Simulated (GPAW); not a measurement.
**Optical spectrum of BN, level by level**

Aim: to see which settings the spectrum of BN depends on, and what each costs. The cell comes from an older database entry, whose edges can differ from later determinations, mostly by under a per cent.

Program: GPAW 26.7.0. Level of theory: DFT, LDA, plane-wave PAW (GPAW data sets), scalar-relativistic, RPA, optical limit. Results are calculated unless marked as measured.

Most raw output is cut from this account.

The database entry behind the starting cell differs from later determinations by our own check (about 0.3 % short, minor phase), so it need not match the best structure at ambient conditions.

## (1) The structure

The structure is hexagonal, space group P6_3/mmc (No. 194). The conventional cell has a = 2.498 Å, b = 2.498 Å, c = 6.636 Å, α = 90.00°, β = 90.00°, γ = 120.00°. Nearest to N lie 3 B at 1.44 Å. Nearest to B lie 3 N at 1.44 Å. Farther neighbours and most contacts between anions are not listed.

## (2) Ground state

The self-consistent density comes first; it also tells whether there is a gap, which decides the occupations and the need for a Drude term.

This step: DFT, LDA, plane-wave PAW (GPAW data sets), scalar-relativistic, ground state (GPAW 26.7.0).

The input, gs.py:

```python
from ase import Atoms
from ase.dft.bandgap import bandgap
from gpaw import GPAW, PW, FermiDirac

atoms = Atoms(['N', 'N', 'B', 'B'],
              cell=[[2.49824000, 0.00000000, 0.00000000],
                    [-1.24912000, 2.16353930, 0.00000000],
                    [0.00000000, 0.00000000, 6.63570000]],
              scaled_positions=[[0.66666667, 0.33333333, 0.25000000],
                                [0.33333333, 0.66666667, 0.75000000],
                                [0.66666667, 0.33333333, 0.75000000],
                                [0.33333333, 0.66666667, 0.25000000]],
              pbc=[True, True, True])
atoms.calc = GPAW(mode=PW(400), xc='LDA', kpts={'size': (10, 10, 4), 'gamma': True},
                  occupations=FermiDirac(0.05), maxiter=150, txt='gs.txt')
print('energy (eV)', atoms.get_potential_energy())
print('Fermi level (eV)', atoms.calc.get_fermi_level())
print('valence electrons', atoms.calc.get_number_of_electrons())
print('gap (eV)', bandgap(atoms.calc, output=None)[0])
print('direct gap (eV)', bandgap(atoms.calc, direct=True, output=None)[0])
atoms.calc.write('gs.gpw')
```

Run with:

```console
OMP_NUM_THREADS=1 python gs.py
```

Wall time 13 s (1 thread of Arm Neoverse V2, shared host); peak memory 0.15 GiB.

Numbers from this step:

| Property | Result |
| --- | --- |
| energy | -34.46 eV |
| Fermi energy | 5.011 eV |
| gap on the k-mesh | 3.918 eV |
| direct gap on the mesh | 4.389 eV |
| electrons | 16 |

There is a gap, 3.92 eV on this mesh (points off the mesh can give less), so no carriers' term is needed.

## (3) Bands for the response

At the fixed density, many empty bands are solved on the mesh of the response, since the spectrum sums over them.

This step: DFT, LDA, plane-wave PAW (GPAW data sets), scalar-relativistic, bands at fixed density (GPAW 26.7.0).

The input, nscf.py:

```python
from ase.dft.bandgap import bandgap
from gpaw import GPAW, FermiDirac

calc = GPAW('gs.gpw').fixed_density(kpts={'size': (12, 12, 6), 'gamma': True}, nbands=34, convergence={'bands': 28},
                                    occupations=FermiDirac(0.001), txt='nscf.txt')
print('gap (eV)', bandgap(calc, output=None)[0])
print('direct gap (eV)', bandgap(calc, direct=True, output=None)[0])
print('top band over the Fermi level (eV)', min(calc.get_eigenvalues(kpt=k)[27] for k in range(len(calc.get_ibz_k_points()))) - calc.get_fermi_level())
calc.write('full.gpw', mode='all')
```

Run with:

```console
OMP_NUM_THREADS=1 python nscf.py
```

Elapsed: 67 s, on 1 thread; peak memory 0.26 GiB.

This step gave:

| Property | Result |
| --- | --- |
| gap on the k-mesh | 3.960 eV |
| direct gap on the mesh | 4.416 eV |

## (4) Dielectric function, RPA

Local fields let the induced charge screen the field inside the cell, which as a rule lowers ε, most along directions where the density is uneven.

This step: DFT, LDA, plane-wave PAW (GPAW data sets), scalar-relativistic, RPA, optical limit (GPAW 26.7.0).

The input, df.py:

```python
from gpaw.response.df import DielectricFunction

df = DielectricFunction('full.gpw', frequencies={'type': 'nonlinear', 'domega0': 0.03, 'omega2': 8},
                        ecut=50,
                        eta=0.05,
                        nbands=28,
                        txt='df.txt')
for direction in ['x', 'z']:
    df.get_dielectric_function(xc='RPA', direction=direction, filename=f'df_{direction}.csv')
```

Run with:

```console
OMP_NUM_THREADS=1 python df.py
```

Elapsed: 9.8 s, on 1 thread; peak memory 0.23 GiB.

Read-outs, printed or worked out from the files:

* electronic dielectric constant ε∞, mean over x, y and z (by symmetry where fewer were run): 4.166

The Im ε has structure finer than the step of the table below, so its rows give means over 1 eV, whole bins alone (the curve runs from 0 to 25.0 eV). Peaks (eV: height): E ∥ x 4.6: 6.50, 5.2: 13.4, 5.9: 17.0, 6.4: 5.96, 14.0: 9.99, 14.5: 9.84, 16.0: 4.68; E ∥ z 4.7: 2.15, 5.8: 1.62, 9.8: 8.51, 11.0: 5.36, 11.9: 2.58, 15.0: 3.77.

Sum at mesh points, not converged in k; values under the direct gap are tails of Lorentzian lines. The Im ε by photon energy; means over each step:

| photon energy (eV) | E ∥ x | E ∥ z |
| --- | --- | --- |
| 1 | 0.00904 | 0.00218 |
| 2 | 0.0226 | 0.00524 |
| 3 | 0.0554 | 0.0122 |
| 4 | 0.636 | 0.178 |
| 5 | 7.95 | 1.25 |
| 6 | 7.79 | 0.820 |
| 7 | 2.77 | 0.416 |
| 8 | 1.50 | 0.390 |
| 9 | 0.748 | 1.75 |
| 10 | 0.719 | 4.96 |
| 11 | 0.754 | 2.76 |
| 12 | 0.809 | 1.48 |
| 13 | 4.82 | 1.12 |
| 14 | 7.48 | 1.36 |
| 15 | 5.13 | 2.45 |
| 16 | 2.86 | 1.25 |
| 17 | 3.11 | 0.590 |
| 18 | 2.11 | 1.01 |
| 19 | 1.58 | 1.09 |
| 20 | 1.42 | 1.01 |
| 21 | 1.14 | 0.761 |
| 22 | 1.06 | 0.431 |
| 23 | 0.760 | 0.606 |
| 24 | 0.421 | 0.515 |

## (5) Scissors of 0.5 eV

The gap is opened by hand; the transitions move up and the static response falls.

Edit df.py of step 4 so:

```diff
@@ -6,4 +6,5 @@
                         nbands=28,
+                        eshift=0.5,
                         txt='df.txt')
-for direction in ['x', 'z']:
+for direction in ['x']:
     df.get_dielectric_function(xc='RPA', direction=direction, filename=f'df_{direction}.csv')
```

Run with:

```console
OMP_NUM_THREADS=1 python df.py
```

It took 9.6 s on 1 thread; peak memory 0.23 GiB.

This step gave:

| Quantity | Value |
| --- | --- |
| electronic dielectric constant ε∞ along x | 4.660 |

The Im ε has structure finer than the step of the table below, so its rows give means over 1 eV, whole bins alone (the curve runs from 0 to 25.0 eV). Peaks (eV: height): base run 4.6: 6.50, 5.2: 13.4, 5.9: 17.0, 6.4: 5.96, 14.0: 9.99, 14.5: 9.84, 16.0: 4.68; scissors of 0.5 eV 5.1: 6.32, 5.7: 13.4, 6.3: 17.2, 6.9: 5.95, 14.5: 9.76, 15.0: 9.47, 16.5: 4.54.

The runs together. Table of Im ε by photon energy; means over each step:

| photon energy (eV) | base run | scissors of 0.5 eV |
| --- | --- | --- |
| 1 | 0.00904 | 0.00694 |
| 2 | 0.0226 | 0.0166 |
| 3 | 0.0554 | 0.0358 |
| 4 | 0.636 | 0.105 |
| 5 | 7.95 | 2.98 |
| 6 | 7.79 | 10.9 |
| 7 | 2.77 | 4.36 |
| 8 | 1.50 | 1.68 |
| 9 | 0.748 | 1.14 |
| 10 | 0.719 | 0.689 |
| 11 | 0.754 | 0.746 |
| 12 | 0.809 | 0.829 |
| 13 | 4.82 | 2.08 |
| 14 | 7.48 | 6.86 |
| 15 | 5.13 | 7.05 |
| 16 | 2.86 | 3.19 |
| 17 | 3.11 | 2.81 |
| 18 | 2.11 | 3.13 |
| 19 | 1.58 | 1.66 |
| 20 | 1.42 | 1.46 |
| 21 | 1.14 | 1.20 |
| 22 | 1.06 | 1.08 |
| 23 | 0.760 | 1.04 |
| 24 | 0.421 | 0.492 |

ε∞ along x goes from 4.90 to 4.66, at about the same cost with the bands' step included (this step alone took 9.6 s, against 9.8 s). The two runs hold different numbers of directions, so their times don't compare closely.

## (6) ALDA kernel

The adiabatic LDA kernel adds short-range exchange and correlation to the response; in crystals it binds no excitons.

This step: DFT, LDA, plane-wave PAW (GPAW data sets), scalar-relativistic, linear-response TDDFT with the ALDA kernel, optical limit (GPAW 26.7.0).

The input, df.py:

```python
from gpaw.response.df import DielectricFunction

df = DielectricFunction('full.gpw', frequencies={'type': 'nonlinear', 'domega0': 0.03, 'omega2': 8},
                        ecut=50,
                        eta=0.05,
                        nbands=28,
                        txt='df.txt')
for direction in ['x']:
    df.get_dielectric_function(xc='ALDA', direction=direction, filename=f'df_{direction}.csv')
```

Run with:

```console
OMP_NUM_THREADS=1 python df.py
```

It took 10 s on 1 thread; peak memory 0.3 GiB.

This step gave:

- electronic dielectric constant ε∞ along x: 4.994

The Im ε has structure finer than the step of the table below, so its rows give means over 1 eV, whole bins alone (the curve runs from 0 to 25.0 eV). Peaks (eV: height): base run 4.6: 6.50, 5.2: 13.4, 5.9: 17.0, 6.4: 5.96, 14.0: 9.99, 14.5: 9.84, 16.0: 4.68; ALDA kernel 4.6: 7.01, 5.2: 14.1, 5.8: 17.1, 6.4: 5.90, 14.0: 10.3, 14.5: 9.98, 17.4: 4.76.

The runs together. The Im ε by photon energy; means over each step:

```
photon energy (eV)  base run  ALDA kernel
                 1   0.00904      0.00941
                 2    0.0226       0.0236
                 3    0.0554       0.0582
                 4     0.636        0.691
                 5      7.95         8.45
                 6      7.79         7.84
                 7      2.77         2.75
                 8      1.50         1.51
                 9     0.748        0.748
                10     0.719        0.729
                11     0.754        0.769
                12     0.809        0.842
                13      4.82         5.15
                14      7.48         7.66
                15      5.13         5.15
                16      2.86         2.87
                17      3.11         3.15
                18      2.11         2.05
                19      1.58         1.56
                20      1.42         1.38
                21      1.14         1.10
                22      1.06         1.03
                23     0.760        0.717
                24     0.421        0.402
```

ε∞ along x goes from 4.90 to 4.99, at about the same cost with the bands' step included (this step alone took 10 s, against 9.8 s). The two runs hold different numbers of directions, so their times don't compare closely.

## (7) Fewer bands

How many empty bands does the window need?

This step: DFT, LDA, plane-wave PAW (GPAW data sets), scalar-relativistic, RPA, optical limit (GPAW 26.7.0).

The input, df.py:

```python
from gpaw.response.df import DielectricFunction

df = DielectricFunction('full.gpw', frequencies={'type': 'nonlinear', 'domega0': 0.03, 'omega2': 8},
                        ecut=50,
                        eta=0.05,
                        nbands=14,
                        txt='df.txt')
for direction in ['x']:
    df.get_dielectric_function(xc='RPA', direction=direction, filename=f'df_{direction}.csv')
```

Run with:

```console
OMP_NUM_THREADS=1 python df.py
```

It took 5.7 s on 1 thread; peak memory 0.23 GiB.

Read-outs, printed or worked out from the files:

```
electronic dielectric constant ε∞ along x                 : 4.606
centre of weight of the strongest loss peak in the window : 8.078 eV
```

The runs together. Im ε against photon energy; read off at these points:

| photon energy (eV) | base run | fewer bands |
| --- | --- | --- |
| 0.0 | 0 | 0 |
| 1.0 | 0.00888 | 0.00886 |
| 2.0 | 0.0220 | 0.0220 |
| 3.0 | 0.0522 | 0.0522 |
| 4.0 | 0.218 | 0.218 |
| 4.6 | 5.77 | 5.75 |
| 5.0 | 7.34 | 7.23 |
| 5.2 | 13.3 | 13.3 |
| 5.9 | 15.1 | 15.5 |
| 6.0 | 9.27 | 9.61 |
| 7.0 | 4.40 | 4.56 |
| 8.0 | 2.28 | 2.36 |
| 9.0 | 0.766 | 0.778 |
| 10.0 | 0.694 | 0.707 |
| 11.0 | 1.32 | 1.33 |
| 12.0 | 0.744 | - |
| 13.0 | 4.77 | - |
| 14.0 | 9.14 | - |
| 14.5 | 9.64 | - |
| 15.0 | 5.72 | - |
| 16.0 | 4.53 | - |
| 17.0 | 3.32 | - |
| 18.0 | 1.84 | - |
| 19.0 | 2.02 | - |
| 20.0 | 1.83 | - |
| 21.0 | 1.11 | - |
| 22.0 | 1.12 | - |
| 23.0 | 0.793 | - |
| 24.0 | 0.430 | - |

ε∞ along x goes from 4.90 to 4.61, at about the same cost with the bands' step included (this step alone took 5.7 s, against 9.8 s). The two runs hold different numbers of directions, so their times don't compare closely.

## (8) Cost and result

Times include the step that made the bands; memory is that of the last step alone.

Times are for 1 thread of Arm Neoverse V2, shared host. Results by setting:

```
no.                       run  electronic dielectric constant ε∞ along x  time  memory (GiB)
  1  dielectric function, RPA                                      4.898  77 s          0.23
  2        scissors of 0.5 eV                                      4.660  77 s          0.23
  3               ALDA kernel                                      4.994  78 s           0.3
  4               fewer bands                                      4.606  73 s          0.23
```

## (9) Outcome

| Item | Value |
| --- | --- |
| electronic dielectric constant ε∞, mean over x, y and z (by symmetry where fewer were run) (RPA) | 4.17 |

What this shows: ε∞ moves most in “fewer bands, E ∥ x” (-6 %), “scissors of 0.5 eV, E ∥ x” (-5 %) and “ALDA kernel, E ∥ x” (+2 %). On the mesh the gap is 3.96 eV and the least direct gap 4.42 eV, so on this mesh the band edges lie at different points. Across the runs of step 8 the electronic dielectric constant ε∞ along x runs from 4.61 (fewer bands) to 4.99 (ALDA kernel). In the base spectrum excitons and phonon-assisted transitions are missing; LDA gaps are as a rule too small, which pulls the onset down and ε∞ up. In the base run the sum runs over mesh points 0.24 Å⁻¹ apart with no interpolation, so peaks are partly noise of the mesh and static values carry its error.

[Machine, clock and banner lines and Python warnings are left out of the logs.]

[Logs are printed without paths, hosts, clocks, repeated set-up lines and the standing remarks that a program may print on its own settings, such as how far it seeks lower states.]

[Hosts, paths, dates, database ids (printed as entryN), source tags and the programs' standing remarks are cut or masked in the printed files.]
